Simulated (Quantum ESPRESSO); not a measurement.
# Collinear magnetic orders of CeN with Quantum ESPRESSO

Wanted: the moments of CeN and the energy of each order that was tried.

Main program and level: Quantum ESPRESSO 7.5; PBE with U = 6 eV on Ce f (atomic projectors); plane waves with SSSP 1.3 efficiency PBE potentials, no spin-orbit coupling.

The database entry behind the starting cell differs from later determinations by our own check (0.1 to 0.3 % short, probably kX units), so it need not match the best structure at ambient conditions.

## Step 1: The starting structure

The structure is cubic, space group Fm-3m (No. 225). The conventional cell has a = 5.011 Å, b = 5.011 Å, c = 5.011 Å, α = 90.00°, β = 90.00°, γ = 90.00°. Nearest to Ce lie 6 N at 2.51 Å. N has 6 Ce at 2.51 Å nearest. Farther neighbours and most contacts between anions are not listed.

The cell comes from the Crystallography Open Database.

## Step 2: Run 1 (ferro +)

The signs are those of the starting moments on the seeded atoms, the atoms that are given a moment.

File pw.in:

```
&CONTROL
  calculation = 'scf'
  prefix = 'pwscf'
  outdir = './tmp'
  pseudo_dir = './pseudo'
  disk_io = 'nowf'
/
&SYSTEM
  ibrav = 0
  celldm(1) = 8
  nat = 2
  ntyp = 2
  ecutwfc = 60
  ecutrho = 480
  nbnd = 15
  occupations = 'smearing'
  smearing = 'fd'
  degauss = 0.00367493
  nspin = 2
  starting_magnetization(1) = 0.0833
  starting_magnetization(2) = 0
/
&ELECTRONS
  conv_thr = 4d-09
  electron_maxstep = 150
  mixing_beta = 0.3
/
ATOMIC_SPECIES
Ce    140.1160 Ce.paw.z_12.atompaw.wentzcovitch.v1.2.upf
N      14.0070 N.pbe-n-radius_5.UPF
CELL_PARAMETERS alat
   0.0000000000000    0.5918386006562    0.5918386006562
   0.5918386006562    0.0000000000000    0.5918386006562
   0.5918386006562    0.5918386006562    0.0000000000000
ATOMIC_POSITIONS crystal
Ce      0.0000000000    0.0000000000    0.0000000000
N       0.5000000000    0.5000000000    0.5000000000
K_POINTS automatic
8 8 8 0 0 0
HUBBARD {atomic}
U Ce-4f 6.0000
```

On the command line:

```
$ OMP_NUM_THREADS=1 mpirun -n 2 pw.x -nk 2 -in pw.in > pw.out
```

Log:

```text
Program PWSCF v.7.5 starts

     file Ce.paw.z_12.atompaw.wentzcovitch.v1.2.upf: wavefunction(s)  6S 0P 5D 0D 4F 0F renormalized
     Message from routine setup:
     using ibrav=0 with symmetry is DISCOURAGED, use correct ibrav instead

     K-points division:     npool     =       2
     Subspace diagonalization in iterative solution of the eigenvalue problem:

     G-vector sticks info
     --------------------
     sticks:   dense  smooth     PW     G-vecs:    dense   smooth      PW
     Sum        1483     745    223                37509    13371    2229

     Using Slab Decomposition

     bravais-lattice index     =            0
     lattice parameter (alat)  =       8.0000  a.u.
     unit-cell volume          =     212.2804 (a.u.)^3
     number of atoms/cell      =            2
     number of atomic types    =            2
     number of electrons       =        17.00
     number of Kohn-Sham states=           15
     kinetic-energy cutoff     =      60.0000  Ry
     charge density cutoff     =     480.0000  Ry
     scf convergence threshold =      4.0E-09
     mixing beta               =       0.3000
     number of iterations used =            8  plain     mixing
     Exchange-correlation= PBE
                           (   1   4   3   4   0   0   0)
     Hubbard projectors: atomic
     Hubbard parameters of DFT+U (Dudarev formulation) in eV:
     U(Ce-4f) =  6.0000

     Internal variables: lda_plus_u =T, lda_plus_u_kind = 0

     Internal variables: orbital_resolved =F, hub_pot_fix =F, apply_U = F

     celldm(1)=   8.000000  celldm(2)=   0.000000  celldm(3)=   0.000000
     celldm(4)=   0.000000  celldm(5)=   0.000000  celldm(6)=   0.000000

     crystal axes: (cart. coord. in units of alat)
               a(1) = (   0.000000   0.591839   0.591839 )
               a(2) = (   0.591839   0.000000   0.591839 )
               a(3) = (   0.591839   0.591839   0.000000 )

     reciprocal axes: (cart. coord. in units 2 pi/alat)
               b(1) = ( -0.844825  0.844825  0.844825 )
               b(2) = (  0.844825 -0.844825  0.844825 )
               b(3) = (  0.844825  0.844825 -0.844825 )

     PseudoPot. # 1 for Ce read from file:
     Ce.paw.z_12.atompaw.wentzcovitch.v1.2.upf
     Pseudo is Projector augmented-wave + core cor, Zval = 12.0
     Generated using ATOMPAW code
     Shape of augmentation charge: BESSEL
     Using radial grid of 1102 points,  8 beta functions with:
                l(1) =   0
                l(2) =   0
                l(3) =   1
                l(4) =   1
                l(5) =   2
                l(6) =   2
                l(7) =   3
                l(8) =   3
     Q(r) pseudized with 0 coefficients

     PseudoPot. # 2 for N  read from file:
     N.pbe-n-radius_5.UPF
     Pseudo is Ultrasoft + core correction, Zval =  5.0
     Generated using "atomic" code by A. Dal Corso  v.5.1
     Using radial grid of 1085 points,  4 beta functions with:
                l(1) =   0
                l(2) =   0
                l(3) =   1
                l(4) =   1
     Q(r) pseudized with 0 coefficients

     atomic species   valence    mass     pseudopotential
     Ce               12.00   140.11600     Ce( 1.00)
     N                 5.00    14.00700     N ( 1.00)

     Starting magnetic structure
     atomic species   magnetization
     Ce              0.083
     N               0.000

     48 Sym. Ops., with inversion, found

   Cartesian axes

     site n.     atom                  positions (alat units)
         1        Ce     tau(   1) = (   0.0000000   0.0000000   0.0000000  )
         2        N      tau(   2) = (   0.5918386   0.5918386   0.5918386  )

     number of k points=    29  Fermi-Dirac smearing, width (Ry)=  0.0037
                       cart. coord. in units 2pi/alat
        k(    1) = (   0.0000000   0.0000000   0.0000000), wk =   0.0019531
        k(    2) = (   0.1056031   0.1056031  -0.1056031), wk =   0.0156250
        k(    3) = (   0.2112062   0.2112062  -0.2112062), wk =   0.0156250
        k(    4) = (   0.3168093   0.3168093  -0.3168093), wk =   0.0156250
        k(    5) = (  -0.4224125  -0.4224125   0.4224125), wk =   0.0078125
        [... 24 further k-points ...]

     Dense  grid:    37509 G-vectors     FFT dimensions: (  48,  48,  48)

     Smooth grid:    13371 G-vectors     FFT dimensions: (  36,  36,  36)

     Generating pointlists ...
     new r_m :   0.2441 (alat units)  1.9531 (a.u.) for type    1
     new r_m :   0.2441 (alat units)  1.9531 (a.u.) for type    2

     Initial potential from superposition of free atoms

     starting charge      16.9930, renormalised to      17.0000

     STARTING HUBBARD OCCUPATIONS:

     =================== HUBBARD OCCUPATIONS ===================
     ------------------------ ATOM    1 ------------------------
     Tr[ns(  1)] (up, down, total) =   1.00000  0.00000  1.00000
     Atomic magnetic moment for atom   1 =   1.00000
     [... lines left out ...]
     Number of occupied Hubbard levels =    1.0000

     Atomic wfc used for Hubbard projectors are NOT orthogonalized

     Starting wfcs are   36 randomized atomic wfcs
     Checking if some PAW data can be deallocated...

     Self-consistent Calculation

     iteration #  1     ecut=    60.00 Ry     beta= 0.30
     Davidson diagonalization with overlap
     ethr =  1.00E-02,  avg # of iterations =  1.7

     =================== HUBBARD OCCUPATIONS ===================
     ------------------------ ATOM    1 ------------------------
     Tr[ns(  1)] (up, down, total) =   0.16038  0.10584  0.26622
     Atomic magnetic moment for atom   1 =   0.05454
     [... lines left out ...]
     Number of occupied Hubbard levels =    0.2662

     total energy              =    -501.94994098 Ry
     estimated scf accuracy    <       1.37774601 Ry

     total magnetization       =     0.17 Bohr mag/cell
     absolute magnetization    =     0.22 Bohr mag/cell

     iteration #  2     ecut=    60.00 Ry     beta= 0.30
     Davidson diagonalization with overlap
     ethr =  8.10E-03,  avg # of iterations =  2.0

     total energy              =    -502.19744647 Ry
     estimated scf accuracy    <       0.03419284 Ry

     total magnetization       =     0.52 Bohr mag/cell
     absolute magnetization    =     0.52 Bohr mag/cell

     iteration #  3     ecut=    60.00 Ry     beta= 0.30
     Davidson diagonalization with overlap
     ethr =  2.01E-04,  avg # of iterations =  8.7

     total energy              =    -502.21629693 Ry
     estimated scf accuracy    <       0.09145428 Ry

     total magnetization       =     0.57 Bohr mag/cell
     absolute magnetization    =     0.62 Bohr mag/cell

     [... further iterations left out ...]

     iteration # 51     ecut=    60.00 Ry     beta= 0.30
     Davidson diagonalization with overlap
     ethr =  7.38E-10,  avg # of iterations =  4.7

     negative rho (up, down):  0.000E+00 1.160E-03

     total energy              =    -502.23992588 Ry
     estimated scf accuracy    <       0.00000003 Ry

     total magnetization       =     0.59 Bohr mag/cell
     absolute magnetization    =     0.71 Bohr mag/cell

     iteration # 52     ecut=    60.00 Ry     beta= 0.30
     Davidson diagonalization with overlap
     ethr =  1.53E-10,  avg # of iterations =  5.4

     negative rho (up, down):  0.000E+00 1.162E-03

     total energy              =    -502.23992593 Ry
     estimated scf accuracy    <       0.00000007 Ry

     total magnetization       =     0.59 Bohr mag/cell
     absolute magnetization    =     0.72 Bohr mag/cell

     iteration # 53     ecut=    60.00 Ry     beta= 0.30
     Davidson diagonalization with overlap
     ethr =  1.53E-10,  avg # of iterations =  1.6

     negative rho (up, down):  0.000E+00 1.162E-03

     total energy              =    -502.23992586 Ry
     estimated scf accuracy    <       0.00000003 Ry

     total magnetization       =     0.59 Bohr mag/cell
     absolute magnetization    =     0.72 Bohr mag/cell

     iteration # 54     ecut=    60.00 Ry     beta= 0.30
     Davidson diagonalization with overlap
     ethr =  1.53E-10,  avg # of iterations =  2.5

     negative rho (up, down):  0.000E+00 1.163E-03

     Magnetic moment per site  (integrated on atomic sphere of radius R)
     atom   1 (R=0.244)  charge=  7.7158  magn=  0.4723
     atom   2 (R=0.244)  charge=  5.4062  magn= -0.0575

     End of self-consistent calculation

     =================== HUBBARD OCCUPATIONS ===================
     ------------------------ ATOM    1 ------------------------
     Tr[ns(  1)] (up, down, total) =   0.70099  0.18207  0.88307
     Atomic magnetic moment for atom   1 =   0.51892
     [... lines left out ...]
     Number of occupied Hubbard levels =    0.8831

     [... lines left out ...]
     the Fermi energy is    15.8831 ev

!    total energy              =    -502.23992592 Ry
     estimated scf accuracy    <          2.1E-09 Ry
     smearing contrib. (-TS)   =      -0.00126172 Ry
     internal energy E=F+TS    =    -502.23866420 Ry

     The total energy is F=E-TS. E is the sum of the following terms:
     one-electron contribution =       7.17163602 Ry
     hartree contribution      =       9.93781485 Ry
     xc contribution           =     -19.20352291 Ry
     ewald contribution        =     -95.63519891 Ry
     Hubbard energy            =       0.16998502 Ry
     one-center paw contrib.   =    -404.67937827 Ry

     total magnetization       =     0.59 Bohr mag/cell
     absolute magnetization    =     0.72 Bohr mag/cell

     convergence has been achieved in  54 iterations

=------------------------------------------------------------------------------=
   JOB DONE.
=------------------------------------------------------------------------------=
```

The job ended after 2.6 min (2 MPI ranks of Arm Neoverse V2, shared host; peak memory 0.53 GiB; 5.2 min of CPU time).

Spin moment in the atom's sphere by atom:

| atom | spin moment in the atom's sphere (μB) |
| --- | --- |
| Ce1 | 0.472 |
| N2 | -0.058 |

This step gave:

```
smearing term TS       : 0.01717 eV
magnetization          : 0.594 μB
absolute magnetization : 0.716 μB
final state            : ferromagnetic
```

Spin density in the ac plane of the conventional cell at fractional y = 0.000, with atoms of Ce and N within 0.2 Å of it.

Values in e/Å³, 13 rows by 14 columns, each cell a mean:
```
 0.46  0.19  0.05  0.01  0.00 -0.02 -0.05 -0.06 -0.03 -0.01  0.01  0.02  0.10  0.34
 0.15  0.03  0.01  0.01  0.00  0.00 -0.01 -0.02 -0.01  0.00  0.01  0.01  0.01  0.09
 0.02  0.01  0.01  0.01  0.01  0.00  0.00  0.00  0.00  0.00  0.01  0.01  0.01  0.02
 0.00  0.00  0.00  0.01  0.01  0.01  0.02  0.02  0.01  0.01  0.01  0.01  0.00  0.00
-0.01 -0.01  0.00  0.01  0.01  0.01  0.08  0.14  0.03  0.01  0.01  0.00  0.00 -0.01
-0.05 -0.03  0.00  0.01  0.02  0.09  0.32  0.44  0.17  0.04  0.01  0.00 -0.01 -0.05
-0.06 -0.04 -0.01  0.01  0.03  0.17  0.48  0.61  0.30  0.08  0.01  0.00 -0.02 -0.06
-0.04 -0.02  0.00  0.00  0.01  0.03  0.19  0.29  0.08  0.02  0.01  0.00 -0.01 -0.03
 0.00  0.00  0.00  0.01  0.01  0.01  0.04  0.06  0.02  0.01  0.01  0.00  0.00  0.00
 0.01  0.01  0.01  0.01  0.01  0.01  0.01  0.01  0.01  0.01  0.01  0.01  0.01  0.01
 0.06  0.02  0.01  0.01  0.00  0.00  0.00  0.00  0.00  0.00  0.01  0.01  0.01  0.04
 0.27  0.07  0.02  0.01  0.00 -0.01 -0.03 -0.03 -0.02  0.00  0.00  0.01  0.03  0.18
 0.60  0.29  0.07  0.01  0.00 -0.02 -0.06 -0.06 -0.04 -0.01  0.01  0.03  0.17  0.47
```
Columns run along a (5.0 Å), rows up along c (5.0 Å), edges of the conventional cell, whose origin can differ from the input's. Atoms in or near the plane, at fractional coordinates: Ce at (0.00, 0.00), Ce at (0.50, 0.50), N at (0.50, 0.00), N at (0.00, 0.50).

Valence density in the ac plane of the conventional cell at fractional y = 0.000, with atoms of Ce and N within 0.2 Å of it. It is the smooth field of the valence electrons, not physical close to the nuclei.

Ten even steps from '_' (0.1 e/Å³) to '@' (3.1 e/Å³), each cell a mean:
```
==**==....--%%@@**..__::++++
++==..____..----::____..--++
::..__________..__________..
..__________......__________
--::______--++++==..____..--
@@++..__::++++==**--....--%%
@@##::__::**==::++==....==@@
##==..__..==**++++--____::**
....______..--==::..______..
..____________..____________
--::________......______..--
**++::____::++**--..__..==**
::++==....==@@@@##::__::**==
```
Columns run along a (5.0 Å), rows up along c (5.0 Å), edges of the conventional cell, whose origin can differ from the input's. Atoms in or near the plane, at fractional coordinates: Ce at (0.00, 0.00), Ce at (0.50, 0.50), N at (0.50, 0.00), N at (0.00, 0.50).

(Continued in part 2 of 2.)

[Logs and program files are shortened in this print: banners, set-up blocks, solver, clock and traceback lines can be left out without a mark of their own.]

[Logs are printed without paths, hosts, clocks, repeated set-up lines and the standing remarks that a program may print on its own settings, such as how far it seeks lower states.]

[Hosts, paths, dates, database ids (printed as entryN), source tags and the programs' standing remarks are cut or masked in the printed files.]

[Where a cell is said to come from a database of computed structures, the database is the Materials Project.]
